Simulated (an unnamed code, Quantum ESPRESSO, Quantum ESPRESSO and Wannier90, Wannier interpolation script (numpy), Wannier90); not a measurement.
## MnHg: anomalous Hall and Nernst conductivities from Wannier functions

Aim: the intrinsic anomalous Hall and Nernst conductivities of MnHg, and how far they are converged.

Method: PBE, plane waves, spinors with spin–orbit coupling; Wannier interpolation, in Quantum ESPRESSO and Wannier90.

Report form: the programs' logs are mostly left out.

### 1. The starting structure

It takes space group Pm-3m (No. 221, cubic). Conventional cell: a = 3.315 Å, b = 3.315 Å, c = 3.315 Å, α = 90.00°, β = 90.00°, γ = 90.00°. Nearest to Mn lie 8 Hg at 2.87 Å. Nearest to Hg lie 8 Mn at 2.87 Å. Farther neighbours are not listed.

The cell is taken from the Crystallography Open Database. 

### 2. SCF on spinors

Anomalous and spin Hall currents need spin–orbit coupling here, so the states are spinors from the start. The run fixes the density and the energy scale for the windows of the Wannier step. With the coupling on, the direction of the moments lowers the symmetry and decides which components may be finite.

Starting order: parallel moments, majority spin along (0.00, 0.00, 1.00).

File scf.in:

```
&control
  calculation = 'scf', prefix = 'w', outdir = './tmp', pseudo_dir = './pseudo'
/
&system
  ibrav = 0, nat = 2, ntyp = 2
  ecutwfc = 82
  occupations = 'smearing', smearing = 'fd', degauss = 0.003675
  nbnd = 55
  noncolin = .true., lspinorb = .true.
  starting_magnetization(1) = 0.350, angle1(1) = 0.0000, angle2(1) = 0.0000
/
&electrons
  conv_thr = 1e-09, mixing_beta = 0.4, mixing_mode = 'plain', electron_maxstep = 100
/
CELL_PARAMETERS angstrom
 3.31500000 0.00000000 0.00000000
 0.00000000 3.31500000 0.00000000
 0.00000000 0.00000000 3.31500000
ATOMIC_SPECIES
 Mn 1.0 Mn.upf
 Hg 1.0 Hg.upf
ATOMIC_POSITIONS crystal
 Mn 0.50000000 0.50000000 0.50000000
 Hg 0.00000000 0.00000000 0.00000000
K_POINTS automatic
 6 6 6 0 0 0
```

Command:

```sh
$ OMP_NUM_THREADS=1 mpirun -n 2 pw.x -nk 2 -in scf.in > scf.out
```

Elapsed: 1.8 min, on 2 MPI ranks of Arm Neoverse V2, shared host; 3.6 min of CPU time.

This step gave:

```yaml
fermi_energy: 16.37 eV
magnetization: 0, 0, 4.04 μB
absolute_magnetization: 4.26 μB
```

Spin moment in the sphere by atom:

```
atom  x (μB)  y (μB)  z (μB)  size
 Mn1    0.00    0.00    3.98  3.98
 Hg2    0.00    0.00   -0.01  0.01
```

The run ends ferromagnetic, in the typed pattern.

### 3. Reference path

A path that lies mostly off the mesh serves as the test of the interpolation.

File bands.in:

```
&control
  calculation = 'bands', prefix = 'w', outdir = './tmp', pseudo_dir = './pseudo', verbosity = 'low'
/
&system
  ibrav = 0, nat = 2, ntyp = 2
  ecutwfc = 82
  occupations = 'smearing', smearing = 'fd', degauss = 0.003675
  nbnd = 55
  noncolin = .true., lspinorb = .true.
  starting_magnetization(1) = 0.350, angle1(1) = 0.0000, angle2(1) = 0.0000
/
&electrons
  conv_thr = 1e-09, mixing_beta = 0.4, mixing_mode = 'plain', electron_maxstep = 100, diago_full_acc = .true.
/
CELL_PARAMETERS angstrom
 3.31500000 0.00000000 0.00000000
 0.00000000 3.31500000 0.00000000
 0.00000000 0.00000000 3.31500000
ATOMIC_SPECIES
 Mn 1.0 Mn.upf
 Hg 1.0 Hg.upf
ATOMIC_POSITIONS crystal
 Mn 0.50000000 0.50000000 0.50000000
 Hg 0.00000000 0.00000000 0.00000000
K_POINTS crystal_b
6
 0.00000000 0.00000000 0.00000000 10
 0.00000000 0.50000000 0.00000000 10
 0.50000000 0.50000000 0.00000000 10
 0.00000000 0.00000000 0.00000000 10
 0.50000000 0.50000000 0.50000000 10
 0.00000000 0.50000000 0.00000000 10
```

Command:

```sh
$ OMP_NUM_THREADS=1 mpirun -n 2 pw.x -nk 2 -in bands.in > bands.out
```

Elapsed: 29 s, on 2 MPI ranks.

The run ended with an error.

### 4. Non-self-consistent run

This interface needs every point of a uniform mesh, without symmetry, and many empty states for the outer window.

File nscf.in:

```
&control
  calculation = 'nscf', prefix = 'w', outdir = './tmp', pseudo_dir = './pseudo', verbosity = 'low'
/
&system
  ibrav = 0, nat = 2, ntyp = 2
  ecutwfc = 82
  occupations = 'smearing', smearing = 'fd', degauss = 0.003675
  nbnd = 90
  noncolin = .true., lspinorb = .true.
  starting_magnetization(1) = 0.350, angle1(1) = 0.0000, angle2(1) = 0.0000
  nosym = .true., noinv = .true.
/
&electrons
  conv_thr = 1e-09, mixing_beta = 0.4, mixing_mode = 'plain', electron_maxstep = 100, diago_full_acc = .true.
/
CELL_PARAMETERS angstrom
 3.31500000 0.00000000 0.00000000
 0.00000000 3.31500000 0.00000000
 0.00000000 0.00000000 3.31500000
ATOMIC_SPECIES
 Mn 1.0 Mn.upf
 Hg 1.0 Hg.upf
ATOMIC_POSITIONS crystal
 Mn 0.50000000 0.50000000 0.50000000
 Hg 0.00000000 0.00000000 0.00000000
K_POINTS crystal
64
 0.0000000000 0.0000000000 0.0000000000 0.01562500
 0.0000000000 0.0000000000 0.2500000000 0.01562500
 0.0000000000 0.0000000000 0.5000000000 0.01562500
 ... (the rest of the uniform mesh)
```

Command:

```sh
$ OMP_NUM_THREADS=1 mpirun -n 2 pw.x -nk 2 -in nscf.in > nscf.out
```

The job ended after 3.4 min (2 MPI ranks; 6.8 min of CPU time).

### 5. The interface to Wannier90

Overlaps between neighbouring points give spreads and the position operator; the spin matrices serve the spin current.

File pw2wan.in:

```
&inputpp
  outdir = './tmp', prefix = 'w', seedname = 'w'
  write_mmn = .true., write_amn = .true., write_spn = .true., spn_formatted = .true.
/
```

Command:

```sh
$ OMP_NUM_THREADS=1 mpirun -n 2 pw2wannier90.x -in pw2wan.in > pw2wannier90.out
```

Elapsed: 44 s, on 2 MPI ranks; 88 s of CPU time.

### 6. Wannier90

The subspace is chosen for smoothness across the zone with the frozen states kept; with no localisation steps the functions are the projections of the trial orbitals on that subspace.

File w.win:

```
num_wann = 36
num_bands = 74
exclude_bands = 1-16
dis_win_max = 51.23
dis_froz_max = 19.37
dis_num_iter = 40
dis_conv_tol = 1e-7
dis_mix_ratio = 0.8
num_iter = 0
conv_tol = 1e-6
conv_window = 4
num_print_cycles = 50
guiding_centres = true
spinors = true
spn_formatted = true
write_u_matrices = true
begin projections
f=0.500000,0.500000,0.500000:s;p;d
f=0.000000,0.000000,0.000000:s;p;d
end projections
begin unit_cell_cart
ang
 3.31500000 0.00000000 0.00000000
 0.00000000 3.31500000 0.00000000
 0.00000000 0.00000000 3.31500000
end unit_cell_cart
begin atoms_frac
Mn 0.50000000 0.50000000 0.50000000
Hg 0.00000000 0.00000000 0.00000000
end atoms_frac
mp_grid = 4 4 4
begin kpoints
 0.0000000000 0.0000000000 0.0000000000
 0.0000000000 0.0000000000 0.2500000000
 0.0000000000 0.0000000000 0.5000000000
 ... (the rest of the uniform mesh)
end kpoints
```

Command:

```sh
$ OMP_NUM_THREADS=1 mpirun -n 2 wannier90.x w > wannier90.out
```

Wannier90's subspace iteration was stopped at its cap, which is common practice; the check of the interpolation is the first test of the model.

This step gave:

- gauge-invariant spread: 25.88 Å²
- diagonal spread: 5.44e-4 Å²
- off-diagonal spread: 19.04 Å²
- total spread: 44.92 Å²

### 7. Hall conductivity by postw90

postw90 sums the same curvature point by point at zero temperature, here on a coarse mesh as a check of size and sign.

File w.win:

```
(the same file with)
berry = true
berry_task = ahc
berry_kmesh = 12 12 12
berry_curv_adpt_kmesh = 3
berry_curv_adpt_kmesh_thresh = 200
fermi_energy_min = 15.3715
fermi_energy_max = 17.3715
fermi_energy_step = 0.1
```

Command:

```sh
$ OMP_NUM_THREADS=1 mpirun -n 2 postw90.x w > ahc.out
```

T = 0 K, mesh [12, 12, 12]. The anomalous Hall conductivity, xy by shift of the Fermi energy, zero at the Fermi energy typed for the model:

```
shift of the Fermi energy (eV)  anomalous Hall conductivity, xy (S/cm)
                        -1.000                                    -106
                        -0.900                                    -902
                        -0.800                                    -335
                        -0.700                                    -381
                        -0.600                                    -457
                        -0.500                                    -204
                        -0.400                                    -201
                        -0.300                                    -272
                        -0.200                                    -413
                        -0.100                                    -101
                         0.000                                   -58.3
                         0.100                                     105
                         0.200                                      39
                         0.300                                    17.8
                         0.400                                    -529
                         0.500                                    -527
                         0.600                                    -535
                         0.700                                   -63.9
                         0.800                                     625
                         0.900                                     693
                         1.000                                     535
```

The scan is centred on the Fermi energy typed for the model. At zero temperature and on this coarse mesh it is a rough check.

### 8. Interpolation on dense meshes

Now the model is summed over the zone. Several meshes show the convergence; the finer ones use the symmetry of the state to skip equivalent points.

A script takes Wannier90's subspace and gauge as they are, with no iterations of its own, and reads the exact spin matrices. Pairs of states closer than 0.02 eV are damped in the spin and orbital sums (the key broadening serves the optics alone). Meshes are rounded to multiples of the Wannier mesh, and the results are averaged over the point group, which imposes its zeros and equalities. The key l_leaves_out drops the listed p shells from the orbital operator. Vectors are given as (σ_yz, σ_zx, σ_xy). The axis is that of the majority spin, which the programs print as a positive magnetization (up less down electrons); the magnetic moment of electrons points against their spin, so papers that count along it give the other sign.

File berry.in:

```
seed = w
model = wannier90
reduce_mesh = true
fermi_energy = 16.37149
temperature = 300
threads = 2
electrons = 19
moments = 0.000 -0.000 3.979  0.000 -0.000 -0.014
meshes = 20 20 20  44 44 44  64 64 64
outer_window = 6.43 51.23
frozen_window = 6.43 19.37
l_leaves_out = 2 5  # p shells of the metals
broadening = 0.05
plane = -0.5 -0.0 -0.5  1 0 0  0 0 1
plane_points = 61
node_window = 0.2
node_mesh = 14
```

Command:

```sh
$ python berry.py berry.in
```

Run time: 63 s. Hardware: 2 threads; peak memory 0.36 GiB; 2 min of CPU time.

The model could not be held against a path, so its sums are not taken as properties.

Numbers from this step:

| Quantity | Value |
| --- | --- |
| least singular value of the projections | 0.2385 |

### 9. Spin Hall conductivity by postw90

postw90 gives one component by its own formula, as a check of size and sign.

File w.win:

```
(the same file with)
berry = true
berry_task = shc
shc_method = qiao
berry_kmesh = 12 12 12
shc_alpha = 1
shc_beta = 2
shc_gamma = 3
kubo_adpt_smr = false
kubo_smr_fixed_en_width = 0.02
fermi_energy_min = 15.3715
fermi_energy_max = 17.3715
fermi_energy_step = 0.1
```

Command:

```sh
$ OMP_NUM_THREADS=1 mpirun -n 2 postw90.x w > shc.out
```

T = 0 K, mesh [12, 12, 12]. Table of spin Hall conductivity, z:xy by shift of the Fermi energy, zero at the Fermi energy typed for the model:

```
shift of the Fermi energy (eV)  spin Hall conductivity, z:xy ((hbar/e) S/cm)
                        -1.000                                          36.8
                        -0.900                                         -16.9
                        -0.800                                          1519
                        -0.700                                           135
                        -0.600                                           138
                        -0.500                                          77.2
                        -0.400                                           105
                        -0.300                                            47
                        -0.200                                         -40.1
                        -0.100                                         -35.4
                         0.000                                         -46.5
                         0.100                                           165
                         0.200                                         -50.6
                         0.300                                         -99.8
                         0.400                                         -39.5
                         0.500                                           -59
                         0.600                                          -164
                         0.700                                          -179
                         0.800                                          -386
                         0.900                                          -117
                         1.000                                          -170
```

The scan is centred on the Fermi energy typed for the model. At zero temperature and on this coarse mesh it is a rough check.

### 10. Summary of results

```json
{
 "Hall conductivities": "none obtained"
}
```

No Hall value is taken from this chain: the model could not be checked on a path, as told above.

[Logs and program files are shortened in this print: banners, set-up blocks, solver, clock and traceback lines can be left out without a mark of their own.]

[Logs are printed without paths, hosts, clocks, repeated set-up lines and the standing remarks that a program may print on its own settings, such as how far it seeks lower states.]

[Hosts, paths, dates, database ids (printed as entryN), source tags and the programs' standing remarks are cut or masked in the printed files.]

[Where a cell is said to come from a database of computed structures, the database is the Materials Project.]

[Lattice constants of own cells that a recipe calls measured were typed without a cited source.]

[This study's Quantum ESPRESSO runs used version 7.5.]
